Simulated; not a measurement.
## Electron–phonon renormalisation of the gap of AcClO

Aim: by how much do lattice vibrations shift the gap of AcClO at 0 K and on heating?

Main program and level: unnamed code; DFT LDA, scalar-relativistic, plane waves, PAW.

The database entry behind the starting cell is an old determination (1949), so it need not match the best structure at ambient conditions.

## (1) Set-up

It takes space group P4/nmm (No. 129, tetragonal). The conventional cell has a = 4.250 Å, b = 4.250 Å, c = 7.080 Å, α = 90.00°, β = 90.00°, γ = 90.00°. Nearest to Ac lie 4 O at 2.48 Å and 6 Cl at 3.26 to 3.82 Å. Cl has 6 Ac at 3.26 to 3.82 Å and 4 O at 3.32 Å nearest. Nearest to O lie 4 Ac at 2.48 Å. Farther neighbours and most contacts between anions are not listed.

## (2) Run at the given cell

The cell keeps its given size, so that the results do not carry the functional's error in volume. The ions relax in it.

The input, input.yaml:

```yaml
crystal:
  lattice:
    - [4.25, 0.0, 0.0]
    - [0.0, 4.25, 0.0]
    - [0.0, 0.0, 7.08]
  atoms:
    - { symbol: Ac, position: [0.0, 0.5, 0.18] }
    - { symbol: Ac, position: [0.5, 0.0, 0.82] }
    - { symbol: Cl, position: [0.0, 0.5, 0.64] }
    - { symbol: Cl, position: [0.5, 0.0, 0.36] }
    - { symbol: O, position: [0.0, 0.0, 0.0] }
    - { symbol: O, position: [0.5, 0.5, 0.0] }
kpoints:
  mp_grid: { grid: [6, 6, 4] }
hamiltonian:
  xc: lda
scf:
  occupations: { method: gaussian, width: 0.02 }
output:
  forces: true
  stress: true
  eigenvalues: true
  populations: true
relax:
  adjacent_minimum: "off"
  f_tol: 0.001
  max_steps: 60
```

Command:

```
> dft run input.yaml --threads 16 --pin off --max-ram 61440MiB --backend cuda --events-out ev --progress --plain --runs-dir out --max-vram 78GiB
```

Numbers of over 12 decimals in the logs are rounded to 6 here.

What it wrote:

```text
Warning: output.stress: scf.convergence.dr2_threshold = 1e-9 eV (the default of a walk held to its f_tol) is looser than the 6e-10 eV advised for a printed stress (1e-10 eV for each atom of the cell: 6). What an SCF threshold leaves in a stress goes as its square root, and in the free energy as the threshold itself, and one threshold admits the most on a small cell: [figures from the program's tests cut] Every solve of this run answers to scf.convergence.dr2 [...]
Ac: projections on atomic orbitals take those of the free atom [Xe 4f14] 5d10 5f0 6s2 6p6 6d1 7s2, of charge +0.00 (hamiltonian.pseudopotentials.projection_atoms); the dataset's partial waves leave at most 8.6e-6 of an orbital's norm unspanned inside its sphere
Engine: dft, aarch64-unknown-linux-gnu
Pseudopotentials: kind: paw
Pseudopotential: Ac, paw, valence charge 21, recommended cutoff 590 eV (normal), Ac.paw
Pseudopotential: Cl, paw, valence charge 7, recommended cutoff 420 eV (normal), Cl.paw
Pseudopotential: O, paw, valence charge 6, recommended cutoff 420 eV (normal), O.paw
Functional definition: SPW92
  exchange = slater_x
  correlation = pw_c
[...]
Crystal: 6 atoms, lattice volume = 127.883 Å³
Basis set: ecut = 590 eV, 4193 PW (Γ)
Bands: 41, of which v1, the nominal top of the filled ones, is band 34 counted from 1 (33 counted from 0)
Symmetry: 16 space group operations
Space group: P4/nmm (ITA 129), of the structure as read, at distance tolerance 5.0e-5 Å
k-points: 30 of 144
Non-local potential: Ac, projectors of the file, l = 0: 3, l = 1: 3, l = 2: 3, l = 3: 3
Non-local potential: Cl, projectors of the file, l = 0: 2, l = 1: 2, l = 2: 2
Non-local potential: O, projectors of the file, l = 0: 2, l = 1: 2, l = 2: 1
PAW form: soft (Blöchl's): semilocal exchange-correlation on the pseudo side does not see the compensation charge
PAW frozen core: Ac, regenerated for the run's functional, and the local potential with it (the file was generated under x = pbe(κ = 0.804, μ = 0.219515), c = pbe(β = 0.066725))
PAW frozen core: Cl, regenerated for the run's functional, and the local potential with it (the file was generated under x = pbe(κ = 0.804, μ = 0.219515), c = pbe(β = 0.066725))
PAW frozen core: O, regenerated for the run's functional, and the local potential with it (the file was generated under x = pbe(κ = 0.804, μ = 0.219515), c = pbe(β = 0.066725))
PAW one-centre angular grid: Ac, 590 points (default); XC on 64 Gauss nodes
PAW one-centre angular grid: Cl, 110 points (default); XC on 64 Gauss nodes
PAW one-centre angular grid: O, 110 points (default); XC on 64 Gauss nodes
Initial density: superposition of atomic densities (chi_scale 0.1, normalization cell, long waves kept (reshape's long-wave potential 0.03 eV rms))
Initial wavefunctions: pseudopotential atomic-orbital guess
[...]
Functional: x = slater, c = lda
SCF iter   1: F=—  HF=-34570.646577 eV  |F-HF|=—  |Δ(HF+E_count)|=         —  Δρ=7.07e-2  dr2=1.61e1  ethr=3.10e-3  ⟨swp⟩=16.9  Hψ=8335  notcnv=0
preconditioner: auto → Resta (q_TF=auto, 2.456 Å⁻¹)  ε∞=4.3  [insulator: Δε(μ)=2.464 eV  Ē_g=12.036 eV  σ=0.020 eV  W_gap=1.00  n_scr=36 (ndim 8)  ℏωp=21.8 eV  f_vac=0.000  D(μ)=0.00/eV (n_scr^D=0)  ε∞_Penn≈4.3]
[...]
SCF 1 converged in 9 iterations: F = -34565.396503 eV  dr2 = 2.48e-8
[...]
relax step   1: F+E_penalty+E_count = -34565.39650274 eV  Δ(F+E_penalty+E_count) = +0.000e0 eV  max|allowed force component| = 5.442e-1 eV/Å  Δτ_max = 0.0000 Å  (9 SCF iters, dr2 threshold 1.00e-7 eV, accepted)
[...]
SCF 2 converged in 6 iterations: F = -34565.268067 eV  dr2 = 1.58e-6
relax step   2: F+E_penalty+E_count = -34565.26806653 eV  Δ(F+E_penalty+E_count) = +1.284e-1 eV  max|allowed force component| = 1.650e0 eV/Å  Δτ_max = 0.1169 Å  (6 SCF iters, dr2 threshold 1.85e-5 eV, rejected (line search))
[...]
SCF 3 converged in 7 iterations: F = -34565.421042 eV  dr2 = 3.81e-8
[...]
relax step   3: F+E_penalty+E_count = -34565.42104206 eV  Δ(F+E_penalty+E_count) = -2.454e-2 eV  max|allowed force component| = 5.703e-2 eV/Å  Δτ_max = 0.0340 Å  (7 SCF iters, dr2 threshold 1.00e-7 eV, accepted)
[...]
relax step   4: F+E_penalty+E_count = -34565.42181314 eV  Δ(F+E_penalty+E_count) = -7.711e-4 eV  max|allowed force component| = 2.668e-2 eV/Å  Δτ_max = 0.0077 Å  (4 SCF iters, dr2 threshold 2.03e-7 eV, accepted)
[...]
relax step   5: F+E_penalty+E_count = -34565.42206243 eV  Δ(F+E_penalty+E_count) = -2.493e-4 eV  max|allowed force component| = 7.037e-4 eV/Å  Δτ_max = 0.0075 Å  (5 SCF iters, dr2 threshold 4.45e-8 eV, accepted)
[...]
iter 1 solved again at ethr=1.28e-11 eV; its pass at ethr=3.10e-3 eV (dr2=8.67e-9 eV) is discarded
SCF iter   1: F=—  HF=-34565.422062 eV  |F-HF|=—  |Δ(HF+E_count)|=         —  Δρ=2.56e-6  dr2=8.57e-9  ethr=1.28e-11  ⟨swp⟩=2.0  Hψ=3890  notcnv=0
[...]
SCF iter   2: F=—  HF=-34565.422062 eV  |F-HF|=—  |Δ(HF+E_count)|=  2.91e-11  Δρ=1.52e-6  dr2=3.35e-9  ethr=1.26e-11  ⟨swp⟩=1.0  Hψ=1140  notcnv=0
SCF iter   3: F=-34565.422062 eV  HF=-34565.422062 eV  |F-HF|=5.09e-11  |Δ(HF+E_count)|=  3.93e-10  Δρ=3.73e-7  dr2=1.64e-10  ethr=1.47e-12  ⟨swp⟩=3.4  Hψ=5143  notcnv=0
SCF 6 converged in 3 iterations: F = -34565.422062 eV  dr2 = 1.64e-10
relax step   6: F+E_penalty+E_count = -34565.42206242 eV  Δ(F+E_penalty+E_count) = +3.572e-9 eV  max|allowed force component| = 7.038e-4 eV/Å  Δτ_max = 0.0000 Å  (3 SCF iters, accepted)
SCF converged after 3 iterations
Free energy (F): -34565.422062 eV
Harris-Foulkes:  -34565.422062 eV  (|F-HF|=5.09e-11)
Internal energy: -34565.422062 eV  (E = F + TS)
E sigma→0 (E₀):  -34565.422062 eV
Fermi energy:    10.923940 eV
--- Per-component energies (eV) ---
  E_band       = -1236.414706
  E_kinetic    = 1470.031415
  E_local      = -8529.037527  (includes V_loc(G=0)·N_el)
  E_nonlocal   = 1437.956696
  E_hartree    = 3109.323701
  E_xc         = -1587.419023
  E_vxc        = -884.968583  (∫ρ·V_xc dr)
  E_paw        = -24139.279635  (= ΣΔE_a)
  E_vpaw       = -949.046042  (= ΣTr[D̂ρ^β])
  E_aug_tail   = 0.001934  (compensation charges beyond the density's cutoff)
  E_ewald      = -6328.293644
  E_core_change = 1.294021  (= ΣΔE_core)
  E_smearing   = -0.000000  (= −TS)
  E_closure    = 0.000000  (closes the sum)
  Σ components = -34565.422062   (vs F -34565.422062, Δ=0.00e0)
--- Forces (eV/Å), atoms counted from 1 ---
  atom   1  Ac     0.00000000     0.00000000     0.00014721
  atom   2  Ac     0.00000000     0.00000000    -0.00014721
  atom   3  Cl     0.00000000     0.00000000    -0.00070378
  atom   4  Cl     0.00000000     0.00000000     0.00070378
  atom   5  O      0.00000000     0.00000000    -0.00000000
  atom   6  O      0.00000000     0.00000000     0.00000000
  max |Σ_I F_I| component: 0.00e0 eV/Å
--- Stress (GPa, compression-positive) ---
       -4.178610       0.000000       0.000000
        0.000000      -4.178610       0.000000
        0.000000       0.000000      -3.559396
  P = ⅓ Tr σ = -3.9722 GPa (-39.722 kbar)
--- Band table (eV; the first three rows and the last of 30) ---
  k-point 0: bands = [... 30 lower, 7.6825, 8.3501, 8.7591, 8.7591, 13.0886, 13.5655, 14.4383, 14.7782, ... 3 higher]
  k-point 1: bands = [... 30 lower, 7.7660, 8.1134, 8.7044, 8.7044, 13.3295, 13.9495, 14.7386, 14.8255, ... 3 higher]
  k-point 2: bands = [... 30 lower, 7.8690, 7.8690, 8.6340, 8.6340, 13.9239, 14.0169, 14.6263, 14.8823, ... 3 higher]
  k-point 29: bands = [... 30 lower, 8.2666, 8.2666, 8.5853, 8.5853, 15.2669, 15.2669, 15.4165, 15.4165, ... 3 higher]
--- Relaxed structure (6 steps of the walk, 5 accepted, 0 SCFs on fresh bases) ---
  F+E_penalty+E_count = -34565.42206242 eV   max|allowed force component| = 7.038e-4 eV/Å
  atoms:
    - { symbol: Ac, position: [0, 0.5, 0.176166] }
    - { symbol: Ac, position: [0.5, 0, 0.823834] }
    - { symbol: Cl, position: [0, 0.5, 0.633050] }
    - { symbol: Cl, position: [0.5, 0, 0.366950] }
    - { symbol: O, position: [0, 0, 0] }
    - { symbol: O, position: [0.5, 0.5, 0] }
--- Löwdin populations: 6 sites ---
  site symbol       q [e]
     0     Ac     20.4408
     1     Ac     20.4408
     2     Cl      7.1274
     3     Cl      7.1274
     4      O      6.3906
     5      O      6.3906
  spilling = 0.001214 (of n_electrons = 68.000000)
```

It took 10 s on 1 × NVIDIA GB200 with 16 threads of Arm Neoverse V2, shared host; peak memory 1.2 GiB.

Relaxation path:

```
step  energy less that of the first step (eV)  largest force component (eV/Å)
   1                                   0.0000                          0.5442
   2                                   0.1284                          1.6497
   3                                  -0.0245                          0.0570
   4                                  -0.0253                          0.0267
   5                                  -0.0256                          0.0007
   6                                  -0.0256                          0.0007
```

Relaxation step 2 was tried and not accepted.

The run keeps the 16 symmetry operations that it works with, so distortions that break them were not tested.

The atoms that moved most (Å):

```
atom     dx     dy      dz  length
 Cl3  0.000  0.000  -0.049   0.049
 Cl4  0.000  0.000   0.049   0.049
 Ac2  0.000  0.000   0.027   0.027
 Ac1  0.000  0.000  -0.027   0.027
```

Final coordinates:

```xyz
6
Lattice="4.2500 0.0000 0.0000 0.0000 4.2500 0.0000 0.0000 0.0000 7.0800" Properties=species:S:1:pos:R:3 pbc="T T T"
Ac    0.0000    2.1250    1.2473
Ac    2.1250    0.0000    5.8327
Cl    0.0000    2.1250    4.4820
Cl    2.1250    0.0000    2.5980
O     0.0000    0.0000    0.0000
O     2.1250    2.1250    0.0000
```

Numbers from this step:

| Quantity | Value |
| --- | --- |
| free energy | -34565.4221 eV |
| pressure | -3.972 GPa |
| energy per atom | -5760.9037 eV |
| volume per atom | 21.31 Å³/atom |
| VBM k | 0.1667, 0.1667, 0 |
| CBM k | 0, 0, 0 |
| gap on the ground-state mesh | 4.330 eV |
| direct gap on the ground-state mesh | 4.330 eV |

The relaxation ends 4.3 meV an atom lower, with a largest force component of 7.0e-4 eV/Å.

## (3) Curvature at the band edges

Central differences along 13 directions give the curvature at each extremum. Two step lengths are used, which the caption names.

The input, input.yaml:

```yaml
crystal:
  lattice:
    - [4.25, 0.0, 0.0]
    - [0.0, 4.25, 0.0]
    - [0.0, 0.0, 7.08]
  atoms:
    - { symbol: Ac, position: [0.0, 0.5, 0.1761657169] }
    - { symbol: Ac, position: [0.5, 0.0, 0.8238342831] }
    - { symbol: Cl, position: [0.0, 0.5, 0.6330502621] }
    - { symbol: Cl, position: [0.5, 0.0, 0.3669497379] }
    - { symbol: O, position: [0.0, 0.0, 0.0] }
    - { symbol: O, position: [0.5, 0.5, 0.0] }
kpoints:
  mp_grid: { grid: [6, 6, 4] }
hamiltonian:
  xc: lda
scf:
  occupations: { method: gaussian, width: 0.01 }
  n_extra_bands: 12
output:
  eigenvalues: true
  eigenstates:
    kpoints:
      - [0.0, 0.0, 0.0]
      - [0.005411268, 0.0, 0.0]
      - [0.0, 0.005411268, 0.0]
      - [0.0, 0.0, 0.009014536]
      - [0.003826344, 0.003826344, 0.0]
      - [0.003826344, -0.003826344, 0.0]
      - [0.003826344, 0.0, 0.00637424]
      - [0.003826344, 0.0, -0.00637424]
      [... 151 more points cut here ...]
checkpoint:
  read: start.run
  write: ck
  compress: false
  write_wavefunctions: false
  write_every: 100000
```

What it wrote:

```text
[...]
device memory: the entry about to start is reckoned to put 3.4 GiB on a device that reports 182.5 GiB free (of which the cap on the GPU budget leaves the run 78.0 GiB)
GPU FFT provider: cuFFT
GPU libraries: cuBLAS 13.8.1, cuFFT 12.4.0, cuSOLVER 12.3.2
GPU matrix products: emulated (plane waves: as basis.precision tells), large ones in fixed point in workspaces of 1.00 GiB
Crystal: 6 atoms, lattice volume = 127.883 Å³
Basis set: ecut = 590 eV, 4193 PW (Γ)
Bands: 46, of which v1, the nominal top of the filled ones, is band 34 counted from 1 (33 counted from 0)
Symmetry: 16 space group operations
[...]
k-points: 30 of 144
[...]
GPU buffer pool allocated for 102400 grid points (all kernels)
GPU transforms: local potential and band sums: pruned to the plane-wave sphere, on 36×36×60
[...]
SCF iter   1: F=—  HF=-34565.422062 eV  |F-HF|=—  |Δ(HF+E_count)|=         —  Δρ=5.63e-7  dr2=2.31e-10  ethr=6.82e-8  ⟨swp⟩=5.1  Hψ=13929  notcnv=0  defer=3
eigensolver tolerance schedule: the retry pair's looser diagonalisation over-reported the residual by 200562.41 of it (diagonalisation noise at an unbounded share of the residual, at the tolerance the schedule requests for it); recorded, not acted on — ethr = c·dr2/N_el stays at c = 1.0e-1
[...]
SCF iter   2: F=-34565.422062 eV  HF=-34565.422062 eV  |F-HF|=1.53e-10  |Δ(HF+E_count)|=   1.04e-7  Δρ=4.72e-7  dr2=2.30e-10  ethr=1.00e-12  ⟨swp⟩=10.5  Hψ=7051  notcnv=0
SCF 1 converged in 2 iterations: F = -34565.422062 eV  dr2 = 2.30e-10
[...]
NSCF: frozen V_eff on 159 k-points, pencils in batches of 32, up to order 208
SCF converged after 2 iterations
Free energy (F): -34565.422062 eV
[...]
Internal energy: -34565.422062 eV  (E = F + TS)
E sigma→0 (E₀):  -34565.422062 eV
Fermi energy:    10.923880 eV
[...]
--- Band table (eV; the first three rows and the last of 30) ---
  k-point 0: bands = [... 30 lower, 7.6826, 8.3501, 8.7591, 8.7591, 13.0886, 13.5655, 14.4383, 14.7782, ... 8 higher]
  k-point 1: bands = [... 30 lower, 7.7660, 8.1134, 8.7044, 8.7044, 13.3295, 13.9495, 14.7386, 14.8255, ... 8 higher]
  k-point 2: bands = [... 30 lower, 7.8690, 7.8690, 8.6340, 8.6340, 13.9239, 14.0169, 14.6263, 14.8823, ... 8 higher]
  k-point 29: bands = [... 30 lower, 8.2666, 8.2666, 8.5853, 8.5853, 15.2669, 15.2669, 15.4165, 15.4165, ... 8 higher]
```

Run time: 3.5 s. Hardware: 1 × NVIDIA GB200 with 16 threads; peak memory 1.2 GiB; 8.2 s of CPU time.

This step gave:

```
gap                             : 4.315 eV
least direct gap at the extrema : 4.330 eV
```

Principal masses from central differences at 0.008 and 0.03 1/Å; none where several bands meet, where no mass tensor could be fitted or where the gap at the point is too small for a parabola. Band extrema:

```
      band          point      k1      k2    k3  valleys in the zone  degeneracy  E - E_VBM (eV)  direct gap there (eV)  m1 (m_e)  m2 (m_e)  m3 (m_e)  DOS mass of one valley (m_e)  conductivity mass (m_e)  non-parabolicity (1/eV)
conduction        (0,0,0)       0       0     0                    1           1           4.315                   4.33     0.455     0.455     0.756                         0.539                    0.525                        -
   valence  (0,0.22,-0.5)       0  0.2224  -0.5                    4           1               0                    5.5       1.1      1.75      2.82                          1.76                     1.64                        -
   valence  (0.24,0.24,0)  0.2413  0.2413     0                    4           1         -0.0113                  5.846      0.61      10.1        13                           4.3                     1.65                        -
```

Cartesian directions of the cell. Directional masses, by row:

```
      band          point  branch from the edge  offset from the edge (eV)  m along 100 (m_e)  m along 010 (m_e)  m along 001 (m_e)  m along 110 (m_e)  m along 101 (m_e)  m along 011 (m_e)  m along 111 (m_e)
conduction        (0,0,0)                     1                          0              0.455              0.455              0.756              0.455              0.568              0.568              0.525
   valence  (0,0.22,-0.5)                     1                          0               2.82                1.1               1.75               1.59               2.16               1.36               1.64
   valence  (0.24,0.24,0)                     1                          0               1.15               1.15               12.7               10.1               2.11               2.11               10.8
```

The refined gap is 4.315 eV, 15 meV under the value on the ground-state mesh, which misses an extremum. Spin–orbit coupling is left out, and with these heavy atoms it can move the edges and change the masses.

[end of part 1 of 5]

[Launcher and loader lines and one remark on files are left out of these logs.]

[Logs are printed without paths, hosts, clocks, repeated set-up lines and the standing remarks that a program may print on its own settings, such as how far it seeks lower states.]

[Hosts, paths, dates, database ids (printed as entryN), source tags and the programs' standing remarks are cut or masked in the printed files.]
